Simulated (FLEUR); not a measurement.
## Fixed-spin-moment curve of GaNi with FLEUR

Aim: the energy of GaNi as a function of its total spin moment.

Calculated with FLEUR MaX-R8.1; PBE; all-electron FLAPW, Dirac cores, scalar-relativistic bands.

This is a report of a sequence of runs, with most program output left out.

The database entry behind the starting cell differs from later determinations by our own check (about 0.2 % long), so it need not match the best structure at ambient conditions.

## Step 1: Set-up

It takes space group Pm-3m (No. 221, cubic). Conventional cell: a = 2.886 Å, b = 2.886 Å, c = 2.886 Å, α = 90.00°, β = 90.00°, γ = 90.00°. Ga has 8 Ni at 2.50 Å nearest. Nearest to Ni lie 8 Ga at 2.50 Å. Farther neighbours are not listed.

## Step 2: Unconstrained state

The free run tells which range of moments is worth scanning.

inpgen writes inp.xml from crystal.txt; cutoffs, mixing, functional, smearing and local orbitals are then set in the file. The k list default-1 (kpts.xml, not shown) is a Γ-centred 12×12×12 mesh; where the ranks do not divide the number of points, some are split in two of half the weight.

The input, inp.xml:

```
<?xml version="1.0" encoding="UTF-8" standalone="no"?>
<fleurInput fleurInputVersion="0.39">
   <comment>
      GaNi
   </comment>
   <calculationSetup>
      <cutoffs Kmax="3.6" Gmax="10.8" GmaxXC="10.8" numbands="0"/>
      <scfLoop itmax="120" minDistance="0.00002" maxIterBroyd="15" imix="Anderson" alpha="0.05" precondParam="0.0" spinf="2.0" sdNocoIR="T"/>
      <coreElectrons ctail="T" frcor="F" kcrel="0" coretail_lmax="0"/>
      <xcFunctional name="pbe" relativisticCorrections="F"/>
      <magnetism jspins="2"/>
      <soc l_soc="F" theta="0.0" phi="0.0" spav="F"/>
      <expertModes spex="0" secvar="F"/>
      <geometryOptimization l_f="F" forcealpha="1.0" forcemix="BFGS" epsdisp="0.00001" epsforce="0.00001"/>
      <ldaU l_linMix="F" mixParam="0.05" spinf="1.0"/>
   </calculationSetup>
   <cell>
      <bzIntegration valenceElectrons="31.0" mode="hist" fermiSmearingEnergy="0.00183747">
         <kPointListSelection listName="default-1"/>
         <xi:include xmlns:xi="http://www.w3.org/2001/XInclude" href="kpts.xml"> </xi:include>
      </bzIntegration>
      <xi:include xmlns:xi="http://www.w3.org/2001/XInclude" href="sym.xml"> </xi:include>
      <bulkLattice scale="1.0">
         <bravaisMatrix>
            <row-1>    5.4537495955955997     0.0000000000000000     0.0000000000000000</row-1>
            <row-2>    0.0000000000000000     5.4537495955955997     0.0000000000000000</row-2>
            <row-3>    0.0000000000000000     0.0000000000000000     5.4537495955955997</row-3>
         </bravaisMatrix>
      </bulkLattice>
   </cell>
   <atomSpecies>
      <species name="Gallium (Ga)" element="Ga" atomicNumber="31">
         <mtSphere radius="2.3" gridPoints="761" logIncrement="0.016"/>
         <atomicCutoffs lmax="8" lnonsphr="6"/>
         <electronConfig flipSpins="F">
            <coreConfig>(1s1/2) (2s1/2) (2p1/2) (2p3/2) (3s1/2) (3p1/2) (3p3/2)</coreConfig>
            <valenceConfig>(4s1/2) (3d3/2) (3d5/2) (4p1/2) (4p3/2)</valenceConfig>
            <stateOccupation state="(4p1/2)" spinUp="0.166667" spinDown="0.166667"/>
            <stateOccupation state="(4p3/2)" spinUp="0.333333" spinDown="0.333333"/>
         </electronConfig>
         <energyParameters s="4" p="4" d="3" f="4"/>
      </species>
      <species name="Nickel (Ni1.001" element="Ni" atomicNumber="28">
         <mtSphere radius="2.3" gridPoints="761" logIncrement="0.016"/>
         <atomicCutoffs lmax="8" lnonsphr="6"/>
         <electronConfig flipSpins="F">
            <coreConfig>(1s1/2) (2s1/2) (2p1/2) (2p3/2)</coreConfig>
            <valenceConfig>(3s1/2) (3p1/2) (3p3/2) (4s1/2) (3d3/2) (3d5/2)</valenceConfig>
            <stateOccupation state="(3d3/2)" spinUp="1.6" spinDown="1.6"/>
            <stateOccupation state="(3d5/2)" spinUp="2.9005" spinDown="1.8995"/>
         </electronConfig>
         <energyParameters s="4" p="4" d="3" f="4"/>
         <lo type="SCLO" l="0" n="3" eDeriv="0"/>
         <lo type="SCLO" l="1" n="3" eDeriv="0"/>
      </species>
   </atomSpecies>
   <atomGroups>
      <atomGroup species="Gallium (Ga)">
         <relPos label="                   1">.0000000000 .0000000000 .0000000000</relPos>
         <force calculate="T" relaxXYZ="TTT"/>
      </atomGroup>
      <atomGroup species="Nickel (Ni1.001">
         <relPos label="                   2">1.000/2.000 1.000/2.000 1.000/2.000</relPos>
         <force calculate="T" relaxXYZ="TTT"/>
      </atomGroup>
   </atomGroups>
   <output dos="F" band="F" slice="F">
      <bandDOS minEnergy="-.5*Htr" maxEnergy="0.5*Htr" sigma="0.015" storeEVData="T"/>
      <plotting iplot="0" polar="F">
         <plot TwoD="T" vec1="  1.0  0.0  0.0" vec2="  0.0  1.0  0.0" vec3="  0.0  0.0  1.0" zero="  0.0  0.0  0.0" file="plot"/>
      </plotting>
      <moessbauerParams electricFieldGradient="F" isomerShift="F" coreHyperfine="F" valenceHyperfine="F"/>
   </output>
</fleurInput>
```

The input, crystal.txt:

```
GaNi
&input film=F cartesian=F /
2.88600000000  0.00000000000  0.00000000000
0.00000000000  2.88600000000  0.00000000000
0.00000000000  0.00000000000  2.88600000000
1.8897261246
1.0 1.0 1.0

2
31 0.00000000000  0.00000000000  0.00000000000
28 0.50000000000  0.50000000000  0.50000000000 : 1.001

&kpt div1=12 div2=12 div3=12 gamma=T /
```

Command:

```
$ OMP_NUM_THREADS=1 inpgen -f crystal.txt > inpgen.log  # inp.xml is then edited as shown
$ OMP_NUM_THREADS=1 mpirun -n 4 fleur_MPI > fleur.log
```

Run time: 13 s. Hardware: 4 MPI ranks of Intel Xeon Platinum 8375C at 2.90GHz (Ice Lake), shared host; peak memory 0.22 GiB; 52 s of CPU time.

Read from the output:

| Item | Value |
| --- | --- |
| free energy | -94286.7311 eV |
| program's band gap on this mesh (in a metal only a level spacing) | 0.001263 eV |
| final state | non-magnetic |

After 23 cycles the seed has died away: no moment is left.

## Step 3: No spin polarisation

Changes to inp.xml since step 2:

```diff
@@ -10,3 +10,3 @@
       <xcFunctional name="pbe" relativisticCorrections="F"/>
-      <magnetism jspins="2"/>
+      <magnetism jspins="1"/>
       <soc l_soc="F" theta="0.0" phi="0.0" spav="F"/>
@@ -42,3 +42,3 @@
       </species>
-      <species name="Nickel (Ni1.001" element="Ni" atomicNumber="28">
+      <species name="Nickel (Ni)" element="Ni" atomicNumber="28">
          <mtSphere radius="2.3" gridPoints="761" logIncrement="0.016"/>
@@ -48,4 +48,4 @@
             <valenceConfig>(3s1/2) (3p1/2) (3p3/2) (4s1/2) (3d3/2) (3d5/2)</valenceConfig>
-            <stateOccupation state="(3d3/2)" spinUp="1.6" spinDown="1.6"/>
-            <stateOccupation state="(3d5/2)" spinUp="2.9005" spinDown="1.8995"/>
+            <stateOccupation state="(3d3/2)" spinUp="1.600000" spinDown="1.600000"/>
+            <stateOccupation state="(3d5/2)" spinUp="2.400000" spinDown="2.400000"/>
          </electronConfig>
@@ -61,3 +61,3 @@
       </atomGroup>
-      <atomGroup species="Nickel (Ni1.001">
+      <atomGroup species="Nickel (Ni)">
          <relPos label="                   2">1.000/2.000 1.000/2.000 1.000/2.000</relPos>
```

Changes to crystal.txt since step 2:

```diff
@@ -10,3 +10,3 @@
 31 0.00000000000  0.00000000000  0.00000000000
-28 0.50000000000  0.50000000000  0.50000000000 : 1.001
+28 0.50000000000  0.50000000000  0.50000000000
```

The job ended after 6.1 s (4 MPI ranks; peak memory 0.18 GiB; 24 s of CPU time).

This step gave:

- free energy: -94286.7311 eV
- program's band gap on this mesh (in a metal only a level spacing): 0.001263 eV
- final state: non-magnetic (no spin polarisation)

Its energy lies -0.0 meV a cell from the free run's.

## Step 4: Moment fixed at 0.075 μB

Two Fermi energies hold the total moment; the run starts from the free run's density.

Changes to inp.xml since step 3:

```diff
@@ -10,3 +10,3 @@
       <xcFunctional name="pbe" relativisticCorrections="F"/>
-      <magnetism jspins="1"/>
+      <magnetism jspins="2" fixed_moment="0.075"/>
       <soc l_soc="F" theta="0.0" phi="0.0" spav="F"/>
@@ -42,3 +42,3 @@
       </species>
-      <species name="Nickel (Ni)" element="Ni" atomicNumber="28">
+      <species name="Nickel (Ni1.001" element="Ni" atomicNumber="28">
          <mtSphere radius="2.3" gridPoints="761" logIncrement="0.016"/>
@@ -48,4 +48,4 @@
             <valenceConfig>(3s1/2) (3p1/2) (3p3/2) (4s1/2) (3d3/2) (3d5/2)</valenceConfig>
-            <stateOccupation state="(3d3/2)" spinUp="1.600000" spinDown="1.600000"/>
-            <stateOccupation state="(3d5/2)" spinUp="2.400000" spinDown="2.400000"/>
+            <stateOccupation state="(3d3/2)" spinUp="1.6" spinDown="1.6"/>
+            <stateOccupation state="(3d5/2)" spinUp="2.9005" spinDown="1.8995"/>
          </electronConfig>
@@ -61,3 +61,3 @@
       </atomGroup>
-      <atomGroup species="Nickel (Ni)">
+      <atomGroup species="Nickel (Ni1.001">
          <relPos label="                   2">1.000/2.000 1.000/2.000 1.000/2.000</relPos>
```

Command:

```
$ OMP_NUM_THREADS=1 mpirun -n 4 fleur_MPI > fleur.log
```

Elapsed: 7.9 s, on 4 MPI ranks; peak memory 0.2 GiB.

Numbers from this step:

```
magnetization : 0.075 μB
```

Its energy lies +1.8 meV a cell from the free run's.

## Step 5: Moment fixed at 0.15 μB

Changes to inp.xml since step 4:

```diff
@@ -10,3 +10,3 @@
       <xcFunctional name="pbe" relativisticCorrections="F"/>
-      <magnetism jspins="2" fixed_moment="0.075"/>
+      <magnetism jspins="2" fixed_moment="0.15"/>
       <soc l_soc="F" theta="0.0" phi="0.0" spav="F"/>
```

It took 7.9 s on 4 MPI ranks; peak memory 0.2 GiB.

Numbers from this step:

```yaml
magnetization: 0.15 μB
```

Its energy lies +8.3 meV a cell from the free run's.

## Step 6: Moment fixed at 0.225 μB

Changes to inp.xml since step 5:

```diff
@@ -10,3 +10,3 @@
       <xcFunctional name="pbe" relativisticCorrections="F"/>
-      <magnetism jspins="2" fixed_moment="0.15"/>
+      <magnetism jspins="2" fixed_moment="0.225"/>
       <soc l_soc="F" theta="0.0" phi="0.0" spav="F"/>
```

Run time: 8.4 s. Hardware: 4 MPI ranks; peak memory 0.2 GiB; 33 s of CPU time.

Read from the output:

* magnetization: 0.225 μB

Its energy lies +20.7 meV a cell from the free run's.

## Step 7: All moments

The other moments were run in the same way.

The energy over the lowest by total spin moment:

```
total spin moment (μB a cell)  energy over the lowest (meV a cell)
                        0.000                                    0
                        0.000                              0.00226
                        0.075                                 1.85
                        0.150                                 8.30
                        0.225                                 20.7
                        0.300                                 38.5
                        0.375                                 60.5
                        0.450                                 86.8
                        0.525                                  120
                        0.600                                  161
```

Table of moment, largest sphere moment by total spin moment:

| total spin moment (μB a cell) | moment, largest sphere moment (μB) |
| --- | --- |
| 0.000 | 0 |
| 0.000 | 0 |
| 0.075 | 0.0609 |
| 0.150 | 0.122 |
| 0.225 | 0.181 |
| 0.300 | 0.240 |
| 0.375 | 0.297 |
| 0.450 | 0.353 |
| 0.525 | 0.407 |
| 0.600 | 0.462 |

## Step 8: Summary of results

```json
{"moment of the free run": "2.0e-7 μB a cell", "moment of the lowest point": "0 μB a cell", "energy of the spinless run": "0 meV a cell over the lowest"}
```

In words: The curve is lowest at zero moment. The free run fell to the same state without moments. Opposed orders, which also have no total moment, were not run.

[Logs and program files are shortened in this print: banners, set-up blocks, solver, clock and traceback lines can be left out without a mark of their own.]

[Logs are printed without paths, hosts, clocks, repeated set-up lines and the standing remarks that a program may print on its own settings, such as how far it seeks lower states.]

[Hosts, paths, dates, database ids (printed as entryN), source tags and the programs' standing remarks are cut or masked in the printed files.]

[Where a cell is said to come from a database of computed structures, the database is the Materials Project.]
